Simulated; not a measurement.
# Second-order optical response of ZnSe (Stilleite)

How strongly does ZnSe (Stilleite) double the frequency of light?

Calculated with an electronic-structure code; DFT, PBE, plane-wave PAW, default files, scalar-relativistic, independent-particle optical response without local fields.

## Step 1: Starting point

Symmetry: F-43m, No. 216, cubic system. Conventional cell: a = 5.668 Å, b = 5.668 Å, c = 5.668 Å, α = 90.00°, β = 90.00°, γ = 90.00°. Nearest to Se lie 4 Zn at 2.45 Å. Zn has 4 Se at 2.45 Å nearest. Farther neighbours and most contacts between anions are not listed.

## Step 2: Ground state and bands

The self-consistent density comes first; it also tells whether there is a gap, which decides the occupations and the need for a Drude term.

This step: DFT, PBE, plane-wave PAW, default files, scalar-relativistic, ground state.

Contents of input.yaml:

```yaml
crystal:
  lattice:
    - [0.0, 2.8338, 2.8338]
    - [2.8338, 0.0, 2.8338]
    - [2.8338, 2.8338, 0.0]
  atoms:
    - { symbol: Se, position: [0.75, 0.75, 0.75] }
    - { symbol: Zn, position: [0.0, 0.0, 0.0] }
kpoints:
  mp_grid: { grid: [7, 7, 7] }
  band_path:
    path:
      - [[0.0, 0.0, 0.0], [0.5, 0.0, 0.5], [0.5, 0.25, 0.75], [0.375, 0.375, 0.75], [0.0, 0.0, 0.0], [0.5, 0.5, 0.5], [0.625, 0.25, 0.625], [0.5, 0.25, 0.75], [0.5, 0.5, 0.5], [0.375, 0.375, 0.75]]
      - [[0.625, 0.25, 0.625], [0.5, 0.0, 0.5]]
    npoints: 6
scf:
  occupations: { method: fermi_dirac, width: 0.05 }
  n_extra_bands: 6
hamiltonian:
  xc: pbe
  pseudopotentials: { kind: paw }
output:
  forces: true
  stress: true
  populations: true
  write_bands: true
  write_density: true
  write_potential: true
  elf: true
  volumetric_format: npy
```

Command:

```
$ dft run input.yaml --threads 4 --pin off --max-ram 8192MiB --backend cpu --events-out ev --progress --plain --runs-dir out
```

Numbers of over 12 decimals in the logs are rounded to 6 here.

The program printed:

```text
[...]
Crystal: 2 atoms, lattice volume = 45.513 Å³
Basis set: ecut = 420 eV, 893 PW (Γ), exchange–correlation on 54×54×54 points (8 copies of the dense FFT grid, shifted against one another)
Bands: 20, of which v1, the nominal top of the filled ones, is band 14 counted from 1 (13 counted from 0)
[...]
Space group: F-43m (ITA 216), of the structure as read, at distance tolerance 3.6e-5 Å
k-points: 20 of 343 (time reversal used)
[...]
preconditioner: auto → none  [insulator: Δε(μ)=1.281 eV  Ē_g=13.616 eV  σ=0.050 eV  W_gap=1.00  n_scr=14 (ndim 8)  ℏωp=23.4 eV  f_vac=0.121  D(μ)=0.00/eV (n_scr^D=0)  ε∞_Penn≈3.9]
[...]
SCF 1 converged in 6 iterations: F = -8789.524968 eV  dr2 = 4.56e-9
[...]
SCF converged after 6 iterations
Free energy (F): -8789.524968 eV
[...]
Fermi energy:    7.453785 eV
[...]
```

Elapsed: 1.4 s, on 4 threads of Arm Neoverse V1, shared host; peak memory 0.33 GiB.

Read-outs, printed or worked out from the files:

* free energy: -8789.5250 eV
* Fermi energy: 7.454 eV
* gap by band count: 1.288 eV
* electrons: 28
* symmetry operations: 24
* pressure: 2.109 GPa
* volume: 45.51 Å³
* gap on the path: 1.288 eV
* least direct gap on the path: 1.288 eV

There is a gap, 1.29 eV on the path. The cell is left with a pressure of 2.1 GPa, as it stands unrelaxed at this level.

## Step 3: Spectrum

The spectrum is a sum over vertical transitions between filled and empty bands at the fixed density, so many empty bands are needed.

This step: DFT, PBE, plane-wave PAW, default files, scalar-relativistic, independent-particle optical response without local fields.

input.yaml, the sections that differ from step 2:

```yaml
kpoints:
  mp_grid: { grid: [7, 7, 7] }
scf:
  occupations: { method: fixed }
output:
  optics:
    e_range: [0, 20]
    de: 0.05
    sigma: 0.1
    nscf_kmesh: { grid: [8, 8, 8] }
    bands: { spectra_wanted_up_to: 20 }
# crystal, hamiltonian: as in step 2
```

The program printed:

```text
[...]
Crystal: 2 atoms, lattice volume = 45.513 Å³
Basis set: ecut = 420 eV, 893 PW (Γ)
Bands: 18, of which v1, the nominal top of the filled ones, is band 14 counted from 1 (13 counted from 0)
Symmetry: 24 space group operations
[...]
k-points: 20 of 343 (time reversal used)
[...]
SCF iter   1: F=—  HF=-8789.525158 eV  |F-HF|=—  |Δ(HF+E_count)|=         —  Δρ=7.59e-4  dr2=3.80e-4  ethr=1.77e-3  ⟨swp⟩=5.0  Hψ=1633  notcnv=0  defer=36
[...]
SCF iter   9: F=-8789.524996 eV  HF=-8789.524996 eV  |F-HF|=1.82e-12  |Δ(HF+E_count)|=  1.09e-11  Δρ=2.88e-8  dr2=3.36e-13  ethr=1.00e-12  ⟨swp⟩=4.8  Hψ=1281  notcnv=0
SCF 1 converged in 9 iterations: F = -8789.524996 eV  dr2 = 3.36e-13
[...]
NSCF: frozen V_eff on 29 k-points
output.optics: what the bands over the 37 summed would add to eps1, eps2 and the energy-loss function is held between a lower and an upper bound (7 Lanczos steps). eps1, eps2 and their loss function (loss_summed_bands) are given on every row as the summed bands alone make them. Along an axis, on a row where the two bounds hold the loss function to about 1 % of the greater of itself and 0.5 % of |1/eps|, its cell (loss_completed) is given, with the completed eps1 and eps2 that it is formed of (a cell that is left empty reads nan in the table and null in the record). The two bounds hold it so along every axis on all 401 rows up to 20.000 eV. [rest of the remark cut]
SCF converged after 9 iterations
Free energy (F): -8789.524996 eV
[...]
Internal energy: -8789.524996 eV  (E = F + TS)
E sigma→0 (E₀):  -8789.524996 eV
Fermi energy:    6.779393 eV
[...]
--- Band table (eV; the first three rows and the last of 20) ---
  k-point 0: bands = [... 10 lower, 0.6111, 6.7794, 6.7794, 6.7794, 8.0670, 12.5895, 12.5895, 12.5895]
  k-point 1: bands = [... 10 lower, 0.6095, 5.2115, 6.5863, 6.5863, 9.1860, 12.5654, 12.9064, 12.9064]
  k-point 2: bands = [... 10 lower, 0.6134, 3.2817, 6.2101, 6.2101, 9.5136, 13.2614, 13.2614, 13.7636]
  k-point 19: bands = [... 10 lower, 0.8883, 2.0957, 3.7547, 4.6309, 11.3979, 12.6817, 14.1019, 15.0717]
```

The job ended after 7.8 s (4 threads; peak memory 0.64 GiB; 29 s of CPU time).

This step gave:

```
electronic dielectric constant ε∞, mean over x, y and z (by symmetry where fewer were run)                                                          : 7.655
absorption onset, first axis (α over 10⁴ cm⁻¹, or the direct gap if that lies higher)                                                               : 1.345 eV
main peak of Im epsilon, first axis                                                                                                                 : 5.385 eV
photocurrent from vertical transitions in a film 500 nm thick on a perfect mirror (two passes), AM1.5G, no front reflection, all carriers collected : 33.67 mA/cm²
least direct gap on the mesh                                                                                                                        : 1.288 eV
bands summed                                                                                                                                        : 37
spectra valid up to                                                                                                                                 : 30.08 eV
program's estimate of the k-sum error in Im epsilon                                                                                                 : 0.19 %
electrons in the f-sum                                                                                                                              : 10.49
```

The Im ε, any direction has structure finer than the step of the table below, so its rows give means over 0.5 eV, whole bins alone (the curve runs from 0 to 20 eV). Peaks (eV: height): 5.40: 23.6, 6.95: 10.3.

The Im ε, any direction by photon energy; means over each step:

photon energy (eV), Im ε, any direction and a bar:
```
      0.5        0.0 
      1.0        0.0 
      1.5        0.8 #
      2.0        1.4 ##
      2.5        1.8 ###
      3.0        2.8 #####
      3.5        7.3 ############
      4.0        6.9 ############
      4.5        6.1 ##########
      5.0        8.2 ##############
      5.5       17.7 ##############################
      6.0        9.1 ###############
      6.5        6.3 ###########
      7.0        8.7 ###############
      7.5        7.0 ############
      8.0        5.0 ########
      8.5        3.8 ######
      9.0        2.7 #####
      9.5        2.2 ####
     10.0        2.3 ####
     10.5        1.9 ###
     11.0        1.4 ##
     11.5        1.3 ##
     12.0        1.2 ##
     12.5        0.9 ##
     13.0        0.9 ##
     13.5        0.8 #
     14.0        0.6 #
     14.5        0.5 #
     15.0        0.5 #
     15.5        0.5 #
     16.0        0.5 #
     16.5        0.5 #
     17.0        0.4 #
     17.5        0.4 #
     18.0        0.4 #
     18.5        0.4 #
     19.0        0.4 #
     19.5        0.4 #
```

## Step 4: Second-order susceptibility

Perturbation theory gives the static χ(2) as a third derivative of the energy, with local fields and without empty bands; it vanishes with a centre of inversion.

This step: DFT, PBE, plane-wave PAW, default files, scalar-relativistic, static second-order response by perturbation theory.

input.yaml, the sections that differ from step 3:

```yaml
dielectric:
  raman: true
# crystal, kpoints, scf, hamiltonian: as in step 3
# output: removed
```

The program printed:

```text
[...]
Crystal: 2 atoms, lattice volume = 45.513 Å³
Basis set: ecut = 420 eV, 893 PW (Γ), exchange–correlation on 54×54×54 points (8 copies of the dense FFT grid, shifted against one another)
Bands: 18, of which v1, the nominal top of the filled ones, is band 14 counted from 1 (13 counted from 0)
[...]
k-points: 64 of 343 (irreducible under 4 space group operations, time reversal used)
[...]
SCF 1 converged in 8 iterations: F = -8789.524968 eV  dr2 = 1.57e-11
[...]
DFPT response loops at Γ: preconditioner auto → none (the input reference at scf.mixing.eps_inf says where Resta's filter doesn't serve); β = 0.50; Broyden in place of MSR1
[...]
Bands: 15, of which v1, the nominal top of the filled ones, is band 14 counted from 1 (13 counted from 0)
k-points: 110
[...]
SCF 1 converged in 6 iterations: F = -8789.525176 eV  dr2 = 8.71e-11
[...]
SCF converged after 8 iterations
Free energy (F): -8789.524968 eV
[...]
Fermi energy:    6.779393 eV
[...]
ε∞ (high-frequency dielectric tensor):
[...]
solved inside a basis spanned on kpoints, on 10×10×10 k-points transformed towards the longest dipole: ε∞ is read to err by 2.0e-2, Z* by 1.7e-2 e (field_mesh: kpoints solves on kpoints); Z* is corrected for what the basis lacks
[...]
```

The job ended after 2.2 min (4 threads; peak memory 1.2 GiB; 8.5 min of CPU time).

This step gave:

```
largest chi(2) component at low energy : 70.22 pm/V
```

Static second-order susceptibility; symmetry ties some of these components together. Chi2, by row:

```
component  χ(2) (pm/V)  d (pm/V)
      xyz       -70.22    -35.11
```

## Step 5: Outcome

```yaml
gap_on_the_path: 1.29 eV
least_direct_gap_on_the_path: 1.29 eV
electronic_dielectric_constant_eps_infinity_mean_over_x_y_and_z_by_symmetry_where_fewer_were_run_independent_particles: 7.65
absorption_onset_first_axis_alpha_over_1e4_cm_minus1_or_the_direct_gap_if_that_lies_higher: 1.34 eV
main_peak_of_im_epsilon_first_axis: 5.38 eV
photocurrent_from_vertical_transitions_in_a_film_500_nm_thick_on_a_perfect_mirror_two_passes_am1p5g_no_front_reflection_all_carriers_collected: 33.7 mA/cm²
largest_chi_2_component_at_low_energy_second_order_susceptibility: 70.2 pm/V
```

What this shows: The largest component at low energy is 70.2 pm/V. In the base spectrum excitons and phonon-assisted transitions are missing, and so are local fields; PBE gaps are as a rule too small, which pulls the onset down and ε∞ up. In the base run ε includes the program's bounded estimate of what the bands above those summed add.

[Logs are printed without paths, hosts, clocks, repeated set-up lines and the standing remarks that a program may print on its own settings, such as how far it seeks lower states.]

[Hosts, paths, dates, database ids (printed as entryN), source tags and the programs' standing remarks are cut or masked in the printed files.]
